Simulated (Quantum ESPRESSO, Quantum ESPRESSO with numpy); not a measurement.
# SnO2 (Cassiterite): pressure against V/V0, fitted and tested on a withheld row

System: SnO2 (Cassiterite), 2 Sn and 4 O in the cell, space group P4_2/mnm. Cell as run: a = 4.759, b = 4.759, c = 3.211 Å, angles 90.0, 90.0, 90.0°, 6 atoms. From the study “SnO2 (Cassiterite): band edges against volume”.

Method: DFT PBEsol, scalar-relativistic, plane waves, GBRV ultrasoft pseudopotentials (Quantum ESPRESSO 7.5). Settings shared by all rows: cutoff 45 Ry, 6×6×8 k-mesh. A parabola through the 5 volumes nearest rest with the conduction minimum at Γ gives dE_g/dlnV = -10.10 eV at V/V0 = 1, and the pressures give a bulk modulus of 193 GPa there, so the gap moves by 52 meV/GPa. Semilocal functionals usually give gaps that are too small, and light masses that are too light along with them. Spin–orbit coupling is left out, which can shift and split bands of the heavier elements.

Results; the value marked ? is withheld:

| V/V0 | pressure (GPa) |
| --- | --- |
| 0.88 | 33.74 |
| 0.91 | 22.91 |
| 0.94 | 13.81 |
| 0.96 | 8.58 |
| 0.98 | 3.96 |
| 1 | -0.14 |
| 1.02 | ? |
| 1.04 | -6.90 |
| 1.06 | -9.64 |

What pressure should the row at V/V0 = 1.02 hold? Fit a suitable law to the other rows.

**Law.** The bulk modulus is B = −dP/d ln V, and it changes with volume, so the pressure is fitted as a parabola in u = ln(V/0.98). In symbols, P = c0 + c1 u + c2 u², with pressure in GPa.

**Fit.** Least squares on 8 rows gives c0 = 3.9077, c1 = -215.905 and c2 = 562.626.

| V/V0 | u | computed | fit | computed − fit |
| --- | --- | --- | --- | --- |
| 0.88 | -0.10763 | 33.74 | 33.663 | 0.077 |
| 0.91 | -0.074108 | 22.91 | 22.998 | -0.088 |
| 0.94 | -0.041673 | 13.81 | 13.882 | -0.072 |
| 0.96 | -0.020619 | 8.58 | 8.599 | -0.019 |
| 0.98 | 0 | 3.96 | 3.908 | 0.052 |
| 1 | 0.020203 | -0.14 | -0.225 | 0.085 |
| 1.04 | 0.059423 | -6.90 | -6.935 | 0.035 |
| 1.06 | 0.078472 | -9.64 | -9.570 | -0.070 |

At V = 0.98, where u = 0, the slope gives B = −dP/d ln V = 216 GPa. The fit crosses zero pressure at u = 0.019, V = 0.9988.

**Prediction.** At V/V0 = 1.02, u = 0.040005, so the law predicts -3.829 GPa. The computed value is -3.74 GPa, 0.089 above the prediction. The row lies between fitted rows, so this is an interpolation. The miss is 1.3 times the rms residual of the fit, 0.066.

Wall times in the study that this comes from, which may hold more runs than are used here (Quantum ESPRESSO's pw.x, PBEsol, SnO2, 6 atoms, cutoff 45 Ry), all on 4 MPI ranks of Arm Neoverse V1, shared host:

| run | k-mesh | dense mesh | runs | wall time |
| --- | --- | --- | --- | --- |
| SCF | 4×4×6 | – | 1 | 10 s |
| cell relaxation | 6×6×8 | – | 10 | 74 s to 2.6 min each |
| SCF | 6×6×8 | – | 1 | 26 s |
| states at fixed density | 8×8×12 | 8×8×12 | 9 | 32 to 36 s each |
| bands at fixed density | – | – | 18 | 22 to 31 s each |

Each time is that of one step. Some steps read the files of earlier runs, which need not all be listed here.

[Hosts, paths, dates, database ids (printed as entryN), source tags and the programs' standing remarks are cut or masked in the printed files.]
